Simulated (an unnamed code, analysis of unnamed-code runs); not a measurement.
# V_Cl in LiCl (Fm-3m), charge +1, part 2 of 2

Wanted: the geometry of V_Cl at charge +1 in LiCl (Fm-3m), and the states that it brings. We take a cell of 54 host atoms with 1 Cl taken out.

unnamed code; plane-wave PAW DFT, PBE; relaxation and single points of a defect supercell at fixed charge in a uniform background.

So far: Starting point; Relaxing the atoms, PBE.

### 3. Levels and charges at this geometry

Level of this step: plane-wave PAW DFT, PBE; single point of a charged defect supercell on the structure relaxed with PBE; PAW set soft_1 (unnamed code).

Defect states can disperse in a cell of this size, so the energy is taken again at a 2×2×2 shifted mesh, on the relaxed structure. This run also reports how far each state near the gap is spread.

The sampling is now a 2×2×2 shifted mesh.

qp1.point/input.yaml

```yaml
crystal:
  checkpoint: "../qp1.relax_smeared.run"
  host: checkpoint
total_charge: 1
basis:
  ecutwfc: 420
  xc_grid: 2
hamiltonian:
  xc: pbe
  pseudopotentials: { kind: paw, paw: { folder: soft_1 } }
kpoints:
  mp_grid: { grid: [2, 2, 2], shift: [0.5, 0.5, 0.5] }
scf:
  occupations: { method: fermi_dirac, width: 0.01 }
  max_iter: 80
output:
  forces: true
  eigenvalues: true
  charged_corrections:
    epsilon: 3.15
    static_epsilon: 9.35
    defect_position: [0.5, 0.5, 0.5]
  eigenstates: { localisation: true }
  populations: true
  band_densities: [{ bands: [v1, v1] }, { bands: [c1, c1] }]
  write_density: true
  write_potential: true
  volumetric_format: npy
checkpoint:
  read: "../qp1.relax_smeared.run"
  write: "../qp1.point.run"
  compress: false
  write_wavefunctions: false
  write_every: 100000
```

Command:

```
dft run input.yaml --threads 4 --pin off --max-ram 7536MiB --backend cpu --events-out ev --progress --plain --runs-dir out
```

Numbers of over 12 decimals in the logs are rounded to 6 here.

The log of the run:

```text
[...]
crystal.checkpoint: the structure is that of <dir>, a `relax` run, at its step 5: its result, under pbe at a charge of 1 e; 53 atoms read, 0 with a starting moment; crystal.structure_sha256 for this input is
[...]
Crystal: 53 atoms, lattice volume = 921.567 Å³
Basis set: ecut = 420 eV, 18053 PW (Γ), exchange–correlation on 150×150×150 points (8 copies of the dense FFT grid, shifted against one another)
Bands: 184, of which v1, the nominal top of the filled ones, is band 131 counted from 1 (130 counted from 0)
Symmetry: 1 space group operations
[...]
k-points: 4 of 8 (time reversal used)
[...]
SCF iter   6: F=-33693.676977 eV  HF=-33693.676977 eV  |F-HF|=4.19e-9  |Δ(HF+E_count)|=   2.10e-7  Δρ=6.94e-7  dr2=7.88e-9  ethr=3.20e-11  ⟨swp⟩=7.2  Hψ=4251  notcnv=0
SCF 1 converged in 6 iterations: F = -33693.676977 eV  dr2 = 7.88e-9
[...]
SCF converged after 6 iterations
Free energy (F): -33693.676977 eV
[...]
Internal energy: -33693.676977 eV  (E = F + TS)
E sigma→0 (E₀):  -33693.676977 eV
Fermi energy:    4.125451 eV
[...]
--- Forces (eV/Å), atoms counted from 1 ---
  atom   1  Li    -0.00029078    -0.00072769     0.00113925
  atom   2  Cl     0.00073838    -0.00002119     0.00098421
  [... 7 atoms left out ...]
  atom  10  Cl    -0.00347438    -0.00223816    -0.00497160
  [... 11 atoms left out ...]
  atom  22  Cl    -0.00403973    -0.00373156    -0.00240634
  [... 3 atoms left out ...]
  atom  26  Cl    -0.00382336    -0.00444285    -0.00282969
  [... 1 atom left out ...]
  atom  28  Li     0.00181770    -0.00346557     0.01442645
  [... 3 atoms left out ...]
  atom  32  Li     0.00215146     0.01409154     0.00134832
  [... 1 atom left out ...]
  atom  34  Li    -0.01344931     0.00104554     0.00052572
  [... 4 atoms left out ...]
  atom  39  Cl    -0.00476858     0.00421821     0.00312021
  [... 4 atoms left out ...]
  atom  44  Li     0.01301750    -0.00030686    -0.00139325
  [... 1 atom left out ...]
  atom  46  Li     0.00000751    -0.01373306     0.00252917
  [... 3 atoms left out ...]
  atom  50  Li     0.00024887    -0.00242896    -0.01418414
  [... 3 atoms left out ...]
  max |Σ_I F_I| component: 1.71e-6 eV/Å
--- Charged-cell corrections in eV (Makov–Payne, q = +1.000 e, ε = 3.150 of the electrons, 9.350 with the ions) ---
[...]
E_corr1          = +0.678384  (monopole, q²α_M/2εL)
  F Makov-Payne    = n/a  (the rows are of the electrons' constant alone; dft place-levels tells what screens the charge)
[...]
--- Band table (eV) ---
[...]
[... further k-points left out ...]
--- Löwdin populations: 53 sites ---
  site symbol       q [e]
     0     Li      2.3181
     1     Cl      7.6146
  [... 7 atoms left out ...]
     9     Cl      7.6143
  [... 11 atoms left out ...]
    21     Cl      7.6143
  [... 3 atoms left out ...]
    25     Cl      7.6143
  [... 1 atom left out ...]
    27     Li      2.3035
  [... 3 atoms left out ...]
    31     Li      2.3035
  [... 1 atom left out ...]
    33     Li      2.3035
  [... 4 atoms left out ...]
    38     Cl      7.6143
  [... 4 atoms left out ...]
    43     Li      2.3035
  [... 1 atom left out ...]
    45     Li      2.3036
  [... 3 atoms left out ...]
    49     Li      2.3035
  [... 3 atoms left out ...]
  spilling = 0.005866 (of n_electrons = 262.000000)
--- Band densities, each state counted as filled ---
  window                                       electrons  max residual (eV)  cut levels
  bands: [v1, v1]                               2.000000             1.0e-9           1
  bands: [c1, c1]                               2.000000             2.2e-4           0
```

It took 1.9 min on 4 threads of Arm Neoverse N1, shared host; peak memory 3 GiB.

Under PBE at a 2×2×2 shifted mesh the largest force component on this structure is 0.01 eV/Å.

States next to the filling edge at the first k-point, on the run's own zero (eigenstates.tsv). The participation number counts the atoms that a state is spread over, of 53; bands count from 0.

| spin | band | energy (eV) | occupation | participation | largest share on | share |
| --- | --- | --- | --- | --- | --- | --- |
| both | 125 | 1.224 | 2.00 | 18.5 | Cl4 | 0.10 |
| both | 126 | 1.227 | 2.00 | 25.2 | Cl12 | 0.06 |
| both | 127 | 1.252 | 2.00 | 23.3 | Cl24 | 0.07 |
| both | 128 | 1.252 | 2.00 | 23.3 | Cl2 | 0.07 |
| both | 129 | 1.344 | 2.00 | 27.8 | Cl8 | 0.05 |
| both | 130 | 1.344 | 2.00 | 27.8 | Cl4 | 0.06 |
| both | 131 | 6.889 | 0.00 | 16.1 | Li32 | 0.10 |
| both | 132 | 8.107 | 0.00 | 48.9 | Li30 | 0.03 |
| both | 133 | 8.311 | 0.00 | 51.6 | Li15 | 0.02 |
| both | 134 | 8.504 | 0.00 | 47.6 | Li28 | 0.03 |
| both | 135 | 8.624 | 0.00 | 50.7 | Cl31 | 0.03 |

Under PBE at the first k-point of a 2×2×2 shifted mesh, the highest filled state is spread over 28 of 53 atoms, and the lowest empty one, 5.55 eV above it, is spread over 16 of 53 atoms.

Valence electrons by atom (Löwdin), nearest atoms first, with the excess over far atoms of the same element, which can also hold differences between inequivalent host sites (the log counts sites from 0):

| atom | distance from the centre (Å) | electrons | excess |
| --- | --- | --- | --- |
| Li44 | 2.86 | 2.304 | -0.012 |
| Li32 | 2.86 | 2.304 | -0.012 |
| Li50 | 2.86 | 2.304 | -0.012 |
| Li28 | 2.86 | 2.304 | -0.012 |
| Li46 | 2.86 | 2.304 | -0.012 |
| Li34 | 2.86 | 2.304 | -0.012 |
| Cl39 | 3.57 | 7.614 | -0.002 |
| Cl26 | 3.57 | 7.614 | -0.002 |

Smooth density of the highest filled band in the ac plane at fractional y = 0.500, through the centre, with atoms of Cl within 0.45 Å of it.

Ten steps, logarithmic in the rise over the least value, from '0' (0.00 × 1e-2 Å⁻³) to '9' (2.45 × 1e-2 Å⁻³), each cell a mean:
```
0123321100134431000012454310000
1356654200256764200013678742000
1367777531257997431013689974310
1357778752136897675301478867631
1246877864113566898520246689863
1024677764200235898641013589874
1001345554210013577531001256654
1122112232110000233310121112332
1355431001000000001012455310000
2578864100000000000014688742000
1479986310000000000013689973100
0247876531000000000001468765420
0013579974100000000000134799752
1001479985300000000000013699863
1000246765200000000000001367753
1111012332111210000011111123432
2344321000134542100012344321110
3578753100257875210013567653200
2589975420247997442103578886421
1368877642135887786311478778641
0135679974102456998631257878752
0012479975200124788641135677652
0000246664200001456531002345432
0000012332101100122211111112210
```
Columns run along a (10.9 Å), rows up along c (10.9 Å). Atoms in or near the plane, at fractional coordinates: Cl at (0.17, 0.17), Cl at (0.17, 0.50), Cl at (0.17, 0.83), Cl at (0.50, 0.17), Cl at (0.50, 0.83), Cl at (0.83, 0.17), Cl at (0.83, 0.50), Cl at (0.83, 0.83).

Smooth density of the lowest empty band in the ac plane at fractional y = 0.500, through the centre, with atoms of Cl within 0.45 Å of it.

Values in units of 1e-2 Å⁻³, 13 rows by 16 columns, each cell a mean:
```
0.4 0.5 0.2 0.0 0.0 0.0 0.1 0.5 0.5 0.3 0.1 0.0 0.0 0.0 0.1 0.3
0.2 0.6 0.5 0.3 0.0 0.0 0.1 0.5 0.7 0.2 0.1 0.0 0.1 0.1 0.0 0.1
0.0 0.0 0.5 1.2 0.2 0.1 0.2 0.8 0.9 0.3 0.0 0.0 0.0 0.1 0.1 0.0
0.0 0.0 0.1 0.2 0.3 1.0 1.4 0.9 0.5 0.2 0.0 0.0 0.0 0.0 0.0 0.0
0.1 0.0 0.0 0.2 1.1 2.4 3.2 3.2 2.4 1.2 0.3 0.0 0.0 0.1 0.1 0.1
0.4 0.3 0.5 0.4 1.0 2.8 4.0 4.4 4.2 3.1 1.5 0.2 0.7 0.2 0.4 0.4
0.5 0.7 0.6 1.0 0.4 2.0 3.7 4.5 4.6 4.2 2.8 0.8 0.7 0.7 0.8 0.6
0.3 0.3 0.2 0.3 0.2 0.7 2.3 3.6 4.2 4.1 3.2 1.6 0.3 0.4 0.1 0.2
0.1 0.1 0.1 0.0 0.0 0.1 0.5 1.5 2.5 2.9 2.4 1.3 0.3 0.0 0.0 0.0
0.0 0.0 0.0 0.0 0.0 0.0 0.1 0.5 0.5 0.9 0.9 0.3 0.4 0.3 0.0 0.0
0.0 0.0 0.1 0.1 0.0 0.0 0.1 0.6 0.9 0.3 0.1 0.1 1.0 0.7 0.2 0.0
0.2 0.1 0.0 0.1 0.0 0.1 0.2 0.6 0.7 0.2 0.0 0.0 0.1 0.3 0.8 0.4
0.4 0.2 0.1 0.0 0.0 0.1 0.3 0.5 0.5 0.3 0.1 0.0 0.0 0.1 0.3 0.5
```
Columns run along a (10.9 Å), rows up along c (10.9 Å). Atoms in or near the plane, at fractional coordinates: Cl at (0.17, 0.17), Cl at (0.17, 0.50), Cl at (0.17, 0.83), Cl at (0.50, 0.17), Cl at (0.50, 0.83), Cl at (0.83, 0.17), Cl at (0.83, 0.50), Cl at (0.83, 0.83).

Electrostatic potential energy in the ac plane at fractional y = 0.500, through the centre, with atoms of Cl within 0.45 Å of it. With pseudopotentials it is smooth inside the atoms' cores, unlike the true potential.

Ten even steps from '_' (-37 eV) to '@' (7 eV), each cell a mean:
```
@@@@@@@@@@@@@@@@@@@@@@@@@@@@@@@@@@@@@@@@@@@@@@@@@@@@@@@@@@@@@@
@@@@@@%%##%%@@@@@@@@@@@@@@%%##%%@@@@@@@@@@@@@@%%**##%%@@@@@@@@
@@@@%%--..::++%%@@@@@@@@%%==..::++%%@@@@@@@@@@++....::##@@@@@@
@@@@%%--______==@@@@@@@@%%--______--%%@@@@@@@@**..____..**@@@@
@@@@@@##..____..##@@@@@@@@##::______**@@@@@@@@%%==..____==%%@@
@@@@@@@@##==::--##@@@@@@@@@@##==::::**@@@@@@@@@@@@**----++%%@@
@@@@@@@@@@@@%%%%@@@@@@@@@@@@@@@@%%%%@@@@@@@@@@@@@@@@@@%%@@@@@@
@@@@@@@@@@@@@@@@@@@@@@@@@@@@@@@@@@@@@@@@@@@@@@@@@@@@@@@@@@@@@@
@@@@@@@@@@@@@@@@@@@@@@@@@@@@@@@@@@@@@@@@@@@@@@@@@@@@@@@@@@@@@@
@@@@@@##**%%@@@@@@@@@@@@@@@@@@@@@@@@@@@@@@@@@@%%####@@@@@@@@@@
@@@@##--__..==%%@@@@@@@@@@@@@@@@@@@@@@@@@@@@%%==....--##@@@@@@
@@@@%%--______--%%@@@@@@@@@@@@@@@@@@@@@@@@@@@@++______::##@@@@
@@@@@@##::____..**@@@@@@@@@@@@@@@@@@@@@@@@@@@@%%--______++@@@@
@@@@@@@@%%++----##@@@@@@@@@@@@@@@@@@@@@@@@@@@@@@%%**----**@@@@
@@@@@@@@@@@@@@@@@@@@@@@@@@@@@@@@@@@@@@@@@@@@@@@@@@@@@@%%@@@@@@
@@@@@@@@@@@@@@@@@@@@@@@@@@@@@@@@@@@@@@@@@@@@@@@@@@@@@@@@@@@@@@
@@@@@@@@@@@@@@@@@@@@@@@@@@@@@@@@@@@@@@@@@@@@@@@@@@@@@@@@@@@@@@
@@@@%%####%%@@@@@@@@@@@@@@##++##%%@@@@@@@@@@@@##++**%%@@@@@@@@
@@@@##::__::++%%@@@@@@@@%%--____--##@@@@@@@@%%==____::##@@@@@@
@@@@##::______++@@@@@@@@@@==______::%%@@@@@@@@++______::##@@@@
@@@@@@**..____::##@@@@@@@@%%--______**@@@@@@@@%%==..____++@@@@
@@@@@@@@##==--==%%@@@@@@@@@@@@**====##@@@@@@@@@@@@##====##@@@@
@@@@@@@@@@@@%%%%@@@@@@@@@@@@@@@@@@@@@@@@@@@@@@@@@@@@@@@@@@@@@@
@@@@@@@@@@@@@@@@@@@@@@@@@@@@@@@@@@@@@@@@@@@@@@@@@@@@@@@@@@@@@@
```
Columns run along a (10.9 Å; values clipped at the 3rd and 97th percentile), rows up along c (10.9 Å). Atoms in or near the plane, at fractional coordinates: Cl at (0.17, 0.17), Cl at (0.17, 0.50), Cl at (0.17, 0.83), Cl at (0.50, 0.17), Cl at (0.50, 0.83), Cl at (0.83, 0.17), Cl at (0.83, 0.50), Cl at (0.83, 0.83).

From the caveats of place-levels on the PBE run of this state at a 2×2×2 shifted mesh, each cut to its opening words:

- charge +1: its alignment with the host at atomic sites is doubtful: the cell is too small to show whether the defect's potential has decayed: take a larger one

### 4. Summary of results

```json
{
 "charge": "+1",
 "total moment": "none, the run has no spin polarisation",
 "energy gained in the first finished relaxation of this state as set up": "1.14 eV, from the randomly displaced start",
 "largest displacement from the ideal sites": "0.29 Å",
 "atoms nearest to the centre": "Li 2.86, Li 2.86, Li 2.86, Li 2.86, Li 2.86, Li 2.86 Å",
 "correction by place-levels, image charge and alignment (PBE)": "-0.02 eV",
 "highest filled state at the first k-point": "spread over 28 of 53 atoms",
 "lowest empty state at the first k-point": "5.55 eV above it, spread over 16 of 53 atoms"
}
```

**Reading.** At charge +1 the cell relaxes by 1.14 eV from its start (a figure that depends in part on that start) in its first finished relaxation; after the last one (PBE) atoms stand up to 0.29 Å from the ideal sites; at the first k-point the highest filled state is spread over 28 of 53 atoms and the lowest empty one lies 5.55 eV above it. place-levels (PBE) holds charge +1 at 0 μB, and puts (+1/0) at 4.54 eV above the valence top, with a gap of 6.26 eV. The energy fell by 1.144 eV from the randomly displaced start; against the sites as typed, Li50 ends farthest off, by 0.29 Å, once the mean shift is taken out. Against a neutral run at the same places, place-levels reads the difference in charge as narrow (0.39 Å where it is widest against the cell, wide from 1.54 Å); the carrier so read can be that of either run. What this leaves open: PBE makes the gap too small and tends to spread out bound carriers.

[Logs are printed without paths, hosts, clocks, repeated set-up lines and the standing remarks that a program may print on its own settings, such as how far it seeks lower states.]

[Hosts, paths, dates, database ids (printed as entryN), source tags and the programs' standing remarks are cut or masked in the printed files.]

[A defect's name tells the site on which it was built; relaxed atoms can leave that site.]

[For some hosts the program warned that the k-mesh of the response run may be too coarse for force constants and the static dielectric constant; such warnings are not shown here.]
